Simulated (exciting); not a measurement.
# K2HfF6: the K K edge from the Bethe–Salpeter equation, part 2 of 3

Wanted: the near-edge spectrum and the bound core excitons at the K K edge of K2HfF6.

exciting sodium; X-ray absorption, core-level Bethe-Salpeter equation, exchange and statically screened direct term, Tamm-Dancoff, all-electron LAPW+lo LDA.

So far. Step 3 (A richer basis for the empty states): Against the first ground state the total energy moves by -8 meV an atom and the gap by -0.02 eV.

**4. Screening, kernels and BSE for K atom 2**

The absorber has 3 F at 2.64 Å and 6 F at 2.83 Å (9-fold, site symmetry -6).

input.xml reads:

```
<input>
  <title>K2HfF6</title>
  <structure speciespath="." autormt="false" epslat="1.0e-5">
    <crystal>
      <basevect>12.3218615626 0.0000000000 0.0000000000</basevect>
      <basevect>-6.1609307813 10.6710451350 0.0000000000</basevect>
      <basevect>0.0000000000 0.0000000000 6.6145138665</basevect>
    </crystal>
    <species speciesfile="Hf.xml" rmt="2.205">
      <atom coord="0.0000000000 0.0000000000 0.0000000000"/>
    </species>
    <species speciesfile="K.xml" rmt="2.425">
      <atom coord="0.3333333333 0.6666666667 0.5000000000"/>
      <atom coord="0.6666666667 0.3333333333 0.5000000000"/>
    </species>
    <species speciesfile="F.xml" rmt="1.598">
      <atom coord="0.0000000000 0.6818050000 0.0000000000"/>
      <atom coord="0.3181950000 0.3181950000 0.0000000000"/>
      <atom coord="0.6818050000 0.0000000000 0.0000000000"/>
      <atom coord="0.2163610000 0.0000000000 0.5000000000"/>
      <atom coord="0.7836390000 0.7836390000 0.5000000000"/>
      <atom coord="0.0000000000 0.2163610000 0.5000000000"/>
    </species>
  </structure>
  <groundstate do="skip" xctype="LDA_PW" ngridk="3 3 4" rgkmax="6.5" gmaxvr="14" nempty="8" swidth="0.001" maxscl="100" epsengy="1e-5"/>
  <xs xstype="BSE" ngridk="2 2 4" ngridq="2 2 4" vkloff="0.097 0.273 0.493" rgkmax="6.5" nempty="62" gqmax="3" lmaxapwwf="5" lmaxemat="2" broad="0.01654" tevout="true">
    <energywindow intv="128.475 130.091" points="439"/>
    <screening screentype="full" nempty="92"/>
    <BSE xas="true" xasspecies="2" xasatom="1" xasedge="K" bsetype="singlet" nstlxas="1 58"/>
    <qpointset>
      <qpoint>0 0 0</qpoint>
    </qpointset>
    <plan>
      <doonly task="xsgeneigvec"/>
      <doonly task="writepmatxs"/>
      <doonly task="scrgeneigvec"/>
      <doonly task="scrwritepmat"/>
      <doonly task="screen"/>
      <doonly task="scrcoulint"/>
      <doonly task="exccoulint"/>
    </plan>
  </xs>
</input>
```

input.xml for the last start (plan only) reads:

```
  <plan>
    <doonly task="bse"/>
  </plan>
```

Launch:

```sh
> OMP_NUM_THREADS=1 mpirun -n 2 exciting
> OMP_NUM_THREADS=2 exciting
```

Numbers of over 12 decimals in the logs are rounded to 6 here.

What it wrote:

```text
| EXCITING SODIUM started for task xsgeneigvec ( 301)                          =
One-shot GS runs for BSE calculations
One-shot GS runs for k+qmt/2 grids
Info(xsgeneigvec): Generating eigenvectors for Q-point      1
Info(xsgeneigvec): Generation of eigenvectors finished
| EXCITING SODIUM started for task writepmatxs ( 320)                          =
Info(writepmatxs): Momentum matrix elements finished
| EXCITING SODIUM started for task scrgeneigvec ( 401)                         =
One-shot GS runs for BSE calculations
One-shot GS runs for k+qmt/2 grids
Info(xsgeneigvec): Generating eigenvectors for Q-point      1
Using screening GS parameters.
Info(xsgeneigvec): Generation of eigenvectors finished
| EXCITING SODIUM started for task scrwritepmat ( 420)                         =
Info(writepmatxs): Momentum matrix elements finished
Info(scrwritepmat): Momentum matrix elements for screening finished
| EXCITING SODIUM started for task screen ( 430)                               =
Info(screenlauncher): Calculating screening for unshifted q-grid.
Info(screenlauncher): Number of q points:       6
Info(screenlauncher): lowest (partially)  unoccupied state:     44
Info(screenlauncher): highest (partially) occupied state  :     43
Info(screenlauncher): number of occupied states considered:   43
Info(screenlauncher): number of unoccupied states considered:   93
Info(screenlauncher): Starting loop over q-points
Info(screenlauncher): Screening for unshifted q-grid finished
Info(screenlauncher): Screening finished
| EXCITING SODIUM started for task scrcoulint ( 440)                           =
Info(scrcoulintlauncher): Setting up screened Coulomb interaction matrix W.
Info(scrcoulintlauncher): Using momentum transfer vectors from list :   1 to  1
Info(scrcoulintlauncher): Calculating screened Coulomb interaction matrix W
Info(scrcoulintlauncher): Momentum transfer list index: iqmt=  1
Info(scrcoulintlauncher): Momentum transfer: vqmtl=   0.000   0.000   0.000
Info(scrcoulintlauncher): Calculating RR block of W
Info(scrcoulint): Inspecting occupations...
Info(setranges_modxs): Number of non-reduced k-points:       16
Info(setranges_modxs): Number of states considered:      106
Info(setranges_modxs): Number of (partially) occupied states:       10
Info(setranges_modxs): Highest (partially) occupied states:       43
Info(setranges_modxs): Number of (partially) unoccupied states:       63
Info(setranges_modxs): Lowest (partially) unoccupied states:       44
Info(scrcoulint): Selecting transitions...
Info(select_transitions): Inspecting transitions in the  band interval:
  lowest occupied state:   1
  highest occupied state:   2
  lowest unoccupied state:  44
  highest unoccupied state: 101
  Opening gap with a scissor of:      0.000/H      0.000/eV
Info(select_transitions): Number of participating transitions:    1856
Info(scrcoulint): Size of file SCCLI will be about     0.027269 GB
Info(scrcoulint): Using q-grid
Info(scrcoulint): Number of reduced q-points:      6
Info(scrcoulint): Number of non-reduced q-points:     16
Info(scrcoulint): Calculating W(G1,G2,qr) fourier coefficients
Info(scrcoulint): Calculating W matrix elements
Info(scrcoulintlauncher): Screened coulomb interaction finished for iqmt=   1
| EXCITING SODIUM started for task exccoulint ( 441)                           =
Info(exccoulintlauncher): Setting up exchange interaction matrix V.
Info(exccoulintlauncher): Using momentum transfer vectors from list :   1 to  1
Info(exccoulintlauncher):Calculating exchange interaction matrix V
Info(exccoulintlauncher): Momentum transfer list index: iqmt=  1
Info(exccoulintlauncher): Momentum transfer: vqmtl=   0.000   0.000   0.000
Info(exccoulintlauncher): Calculating RR block of V
Info(exccoulint): Inspecting occupations...
Info(setranges_modxs): Number of non-reduced k-points:       16
Info(setranges_modxs): Number of states considered:      106
Info(setranges_modxs): Number of (partially) occupied states:       10
Info(setranges_modxs): Highest (partially) occupied states:       43
Info(setranges_modxs): Number of (partially) unoccupied states:       63
Info(setranges_modxs): Lowest (partially) unoccupied states:       44
Info(exccoulint): Selecting transitions...
Info(select_transitions): Inspecting transitions in the  band interval:
  lowest occupied state:   1
  highest occupied state:   2
  lowest unoccupied state:  44
  highest unoccupied state: 101
  Opening gap with a scissor of:      0.000/H      0.000/eV
Info(select_transitions): Number of participating transitions:    1856
Info(exccoulint): Size of file EXCLI will be about     0.027269 GB
Info(exccoulint): Generating plane wave matrix elements for momentum transfer iqmt=   1
  Timing (in seconds)	   :     872.835
Info(exccoulint): Generating V matrix elements
Info(exccoulint): Zeroing Coulomb potential at G+qmt index:  1
Info(exccoulintlauncher): Exchange interaction finished for iqmt=   1
| EXCITING SODIUM started for task bse ( 445)                                  =
Info(bselauncher): Init time:    2.001382
Info(bselauncher): Setting up and diagonalizing BSE Hamiltonian.
Info(bselauncher): Using momentum transfer vectors from list :   1 to  1
Info(bselauncher): Distributing qmt-points over   1 processes.
Info(bselauncher): BSE type: singlet
Info(bselauncher): Momentum transfer list index: iqmt=  1
Info(bselauncher): Momentum transfer: vqmtl=   0.000   0.000   0.000
Info(bse): Inspecting occupations...
Info(setranges_modxs): Number of non-reduced k-points:       16
Info(setranges_modxs): Number of states considered:      106
Info(setranges_modxs): Number of (partially) occupied states:       10
Info(setranges_modxs): Highest (partially) occupied states:       43
Info(setranges_modxs): Number of (partially) unoccupied states:       63
Info(setranges_modxs): Lowest (partially) unoccupied states:       44
Info(select_transitions): Inspecting transitions in the  band interval:
  lowest occupied state:   1
  highest occupied state:   2
  lowest unoccupied state:  44
  highest unoccupied state: 101
  Opening gap with a scissor of:      0.000/H      0.000/eV
Info(select_transitions): Number of participating transitions:    1856
Info(bse): Selecting transitions...
Info(bse):bsegap (eV):  3508.469386
Info(bse): Assembling BSE matrix
  RR/RA blocks of global BSE-Hamiltonian:
  Size of the Hamiltonian:    1856
  Number of k-points:      16
  Distributing matrix to   1 processes
  Local matrix shape   1856 x  1856
Info(bse): max local RAM needed for BSE matrices ~     0.051331 GB
Info(setup_bse_block): Setting up RR part of hamiltonian
Info(setup_bse_block): Singlet spin state
Info(bse): Diagonalizing RR Hamiltonian (TDA)
Info(bse): Invoking Lapack routine ZHEEVR
      1856 eigen solutions found in the interval:
         i1=       1 i2=    1856
Info(bse): Writing excition energies and oscillator strengths to text file.
Info(makespectrum_dist): Making spectrum using formula for coupling with time reversed AR basis.
Info(makespectrum_dist): Using formalism for vanishing momentum transfer.
Info(writederived): Writing quantities derived from the macroscopic dielectric function.
Info(bselauncher): Spectrum finished for iqmt=  1
Info(bselauncher): All done for BSE type singlet
```

Wall time 24 min (2 MPI ranks of Arm Neoverse V2, shared host).

Wall time by task: xsgeneigvec 26 s, writepmatxs 9.9 s, scrgeneigvec 26 s, scrwritepmat 8 s, screen 3.7 min, scrcoulint 4.2 min, exccoulint 15 min, bse 6.3 s.

The K K spectrum of K atom 2 (energy from the Kohn–Sham onset, core level to the lowest empty state found on the meshes used, 3507.97 eV; the ground-state mesh sets it, and the shifted mesh has its lowest transition 0.50 eV above it; Im ε scaled to the maximum of the singlet run; cut below the end of the band set):

| E (eV) | isotropic | ε ⊥ c | ε ∥ c |
| --- | --- | --- | --- |
| -5.5 | 0.02 | 0.02 | 0.03 |
| -5.0 | 0.03 | 0.02 | 0.03 |
| -4.5 | 0.03 | 0.03 | 0.04 |
| -4.0 | 0.04 | 0.04 | 0.05 |
| -3.5 | 0.07 | 0.08 | 0.06 |
| -3.0 | 0.08 | 0.08 | 0.09 |
| -2.5 | 0.09 | 0.07 | 0.13 |
| -2.0 | 0.13 | 0.08 | 0.22 |
| -1.5 | 0.25 | 0.13 | 0.48 |
| -1.0 | 0.58 | 0.27 | 1.19 |
| -0.5 | 0.64 | 0.43 | 1.04 |
| 0.0 | 0.64 | 0.46 | 1.01 |
| 0.5 | 0.76 | 0.58 | 1.12 |
| 1.0 | 0.89 | 0.77 | 1.13 |
| 1.5 | 1.00 | 1.08 | 0.83 |
| 2.0 | 0.85 | 1.01 | 0.53 |
| 2.5 | 0.69 | 0.80 | 0.49 |
| 3.0 | 0.68 | 0.71 | 0.63 |
| 3.5 | 0.63 | 0.60 | 0.67 |
| 4.0 | 0.40 | 0.40 | 0.39 |
| 4.5 | 0.33 | 0.38 | 0.24 |
| 5.0 | 0.43 | 0.56 | 0.17 |
| 5.5 | 0.56 | 0.76 | 0.16 |
| 6.0 | 0.73 | 1.00 | 0.19 |
| 6.5 | 0.77 | 1.04 | 0.24 |
| 7.0 | 0.83 | 1.05 | 0.40 |
| 7.5 | 0.76 | 0.77 | 0.75 |
| 8.0 | 0.67 | 0.64 | 0.72 |
| 8.5 | 0.60 | 0.54 | 0.72 |
| 9.0 | 0.60 | 0.52 | 0.78 |
| 9.5 | 0.69 | 0.56 | 0.94 |
| 10.0 | 0.55 | 0.50 | 0.63 |
| 10.5 | 0.44 | 0.44 | 0.44 |
| 11.0 | 0.38 | 0.37 | 0.40 |
| 11.5 | 0.32 | 0.32 | 0.34 |
| 12.0 | 0.24 | 0.24 | 0.26 |
| 12.5 | 0.22 | 0.22 | 0.21 |
| 13.0 | 0.21 | 0.23 | 0.17 |
| 13.5 | 0.19 | 0.21 | 0.15 |
| 14.0 | 0.19 | 0.21 | 0.15 |
| 14.5 | 0.15 | 0.16 | 0.12 |
| 15.0 | 0.15 | 0.16 | 0.13 |
| 15.5 | 0.17 | 0.18 | 0.15 |
| 16.0 | 0.15 | 0.17 | 0.12 |
| 16.5 | 0.15 | 0.16 | 0.12 |
| 17.0 | 0.16 | 0.17 | 0.14 |
| 17.5 | 0.15 | 0.15 | 0.15 |
| 18.0 | 0.16 | 0.15 | 0.17 |
| 18.5 | 0.17 | 0.16 | 0.20 |
| 19.0 | 0.18 | 0.16 | 0.21 |
| 19.5 | 0.20 | 0.18 | 0.23 |
| 20.0 | 0.28 | 0.26 | 0.32 |
| 20.5 | 0.31 | 0.32 | 0.31 |
| 21.0 | 0.27 | 0.25 | 0.29 |
| 21.5 | 0.21 | 0.20 | 0.23 |
| 22.0 | 0.16 | 0.15 | 0.17 |

Maxima (height): -0.8 eV (0.68), 1.5 eV (1.00), 3.2 eV (0.71), 6.3 eV (0.79), 7.0 eV (0.83), 9.5 eV (0.69) and 20.5 eV (0.32); 1 lower ones aren't listed.

The Hamiltonian has 1856 rows. The lowest groups of eigenvalues and the brightest ones, on the scale above (the program counts from the shifted mesh's onset, 0.50 eV higher). Core spinors bring spin-forbidden partners, so dark means forbidden by spin or by symmetry, and the shifted mesh splits states that symmetry would keep together:

| energy (eV) | states within 10 meV | relative strength |
| --- | --- | --- |
| -3.793 | 2 | dark |
| -3.457 | 2 | dark |
| -3.442 | 2 | dark |
| -3.279 | 2 | 0.049 |
| -3.262 | 2 | 0.050 |
| -1.660 | 2 | 2.5e-4 |
| -0.874 | 2 | 1.00 |
| 1.381 | 2 | 0.42 |
| 1.752 | 4 | 0.71 |
| 3.301 | 4 | 0.41 |
| 6.302 | 2 | 0.43 |
| 6.989 | 2 | 0.56 |
| 7.037 | 2 | 0.50 |

**5. Independent particles**

Changes to input.xml since step 4:

```diff
@@ -28,3 +28,3 @@
     <screening screentype="full" nempty="92"/>
-    <BSE xas="true" xasspecies="2" xasatom="1" xasedge="K" bsetype="singlet" nstlxas="1 58"/>
+    <BSE xas="true" xasspecies="2" xasatom="1" xasedge="K" bsetype="IP" nstlxas="1 58"/>
     <qpointset>
@@ -33,9 +33,3 @@
     <plan>
-      <doonly task="xsgeneigvec"/>
-      <doonly task="writepmatxs"/>
-      <doonly task="scrgeneigvec"/>
-      <doonly task="scrwritepmat"/>
-      <doonly task="screen"/>
-      <doonly task="scrcoulint"/>
-      <doonly task="exccoulint"/>
+      <doonly task="bse"/>
     </plan>
```

Launch:

```sh
> OMP_NUM_THREADS=2 exciting
```

What it wrote:

```text
| EXCITING SODIUM started for task bse ( 445)                                  =
Info(bselauncher): Init time:    2.003885
Info(bselauncher): Setting up and diagonalizing BSE Hamiltonian.
Info(bselauncher): Using momentum transfer vectors from list :   1 to  1
Info(bselauncher): Distributing qmt-points over   1 processes.
Info(bselauncher): BSE type: IP
Info(bselauncher): Momentum transfer list index: iqmt=  1
Info(bselauncher): Momentum transfer: vqmtl=   0.000   0.000   0.000
Info(bse): Inspecting occupations...
Info(setranges_modxs): Number of non-reduced k-points:       16
[...]
highest unoccupied state: 101
  Opening gap with a scissor of:      0.000/H      0.000/eV
Info(select_transitions): Number of participating transitions:    1856
Info(bse): Selecting transitions...
Info(bse):bsegap (eV):  3508.469386
Info(bse): IP requested, nothing much to do
Info(bse): Writing excition energies and oscillator strengths to text file.
Info(makespectrum_dist): Making spectrum using formula for coupling with time reversed AR basis.
Info(makespectrum_dist): Using formalism for vanishing momentum transfer.
Info(writederived): Writing quantities derived from the macroscopic dielectric function.
Info(bselauncher): Spectrum finished for iqmt=  1
Info(bselauncher): All done for BSE type IP
```

Elapsed: 3 s, on 2 threads.

Maxima (height): 5.6 eV (0.49), 9.8 eV (0.64), 13.1 eV (1.11), 16.6 eV (0.32) and 18.8 eV (0.30). Against the singlet run the r.m.s. difference is 83 %. Moving the earlier curve by +4.3 eV leaves 44 %. The highest maximum lies at 13.1 eV (1.11), against 1.5 eV (1.00).

**6. Exchange alone**

Changes to input.xml since step 5:

```diff
@@ -28,3 +28,3 @@
     <screening screentype="full" nempty="92"/>
-    <BSE xas="true" xasspecies="2" xasatom="1" xasedge="K" bsetype="IP" nstlxas="1 58"/>
+    <BSE xas="true" xasspecies="2" xasatom="1" xasedge="K" bsetype="RPA" nstlxas="1 58"/>
     <qpointset>
```

Launch:

```sh
> OMP_NUM_THREADS=2 exciting
```

What it wrote:

```text
| EXCITING SODIUM started for task bse ( 445)                                  =
Info(bselauncher): Init time:    1.998709
Info(bselauncher): Setting up and diagonalizing BSE Hamiltonian.
Info(bselauncher): Using momentum transfer vectors from list :   1 to  1
Info(bselauncher): Distributing qmt-points over   1 processes.
Info(bselauncher): BSE type: RPA
Info(bselauncher): Momentum transfer list index: iqmt=  1
Info(bselauncher): Momentum transfer: vqmtl=   0.000   0.000   0.000
Info(bse): Inspecting occupations...
Info(setranges_modxs): Number of non-reduced k-points:       16
[...]
Info(setup_bse_block): Setting up RR part of hamiltonian
Info(setup_bse_block): Using RPA approximation
Info(bse): Diagonalizing RR Hamiltonian (TDA)
Info(bse): Invoking Lapack routine ZHEEVR
      1856 eigen solutions found in the interval:
         i1=       1 i2=    1856
Info(bse): Writing excition energies and oscillator strengths to text file.
Info(makespectrum_dist): Making spectrum using formula for coupling with time reversed AR basis.
Info(makespectrum_dist): Using formalism for vanishing momentum transfer.
Info(writederived): Writing quantities derived from the macroscopic dielectric function.
Info(bselauncher): Spectrum finished for iqmt=  1
Info(bselauncher): All done for BSE type RPA
```

Wall time 7.5 s (2 threads).

Maxima (height): 5.6 eV (0.49), 9.8 eV (0.64), 13.1 eV (1.11), 16.6 eV (0.32) and 18.8 eV (0.30). The spectrum is that of the independent-particle run within 1 %.

(Part 2 of 3 ends here.)

[Banner, clock and machine lines of the logs are left out without a mark of their own.]

[Logs are printed without paths, hosts, clocks, repeated set-up lines and the standing remarks that a program may print on its own settings, such as how far it seeks lower states.]

[Hosts, paths, dates, database ids (printed as entryN), source tags and the programs' standing remarks are cut or masked in the printed files.]
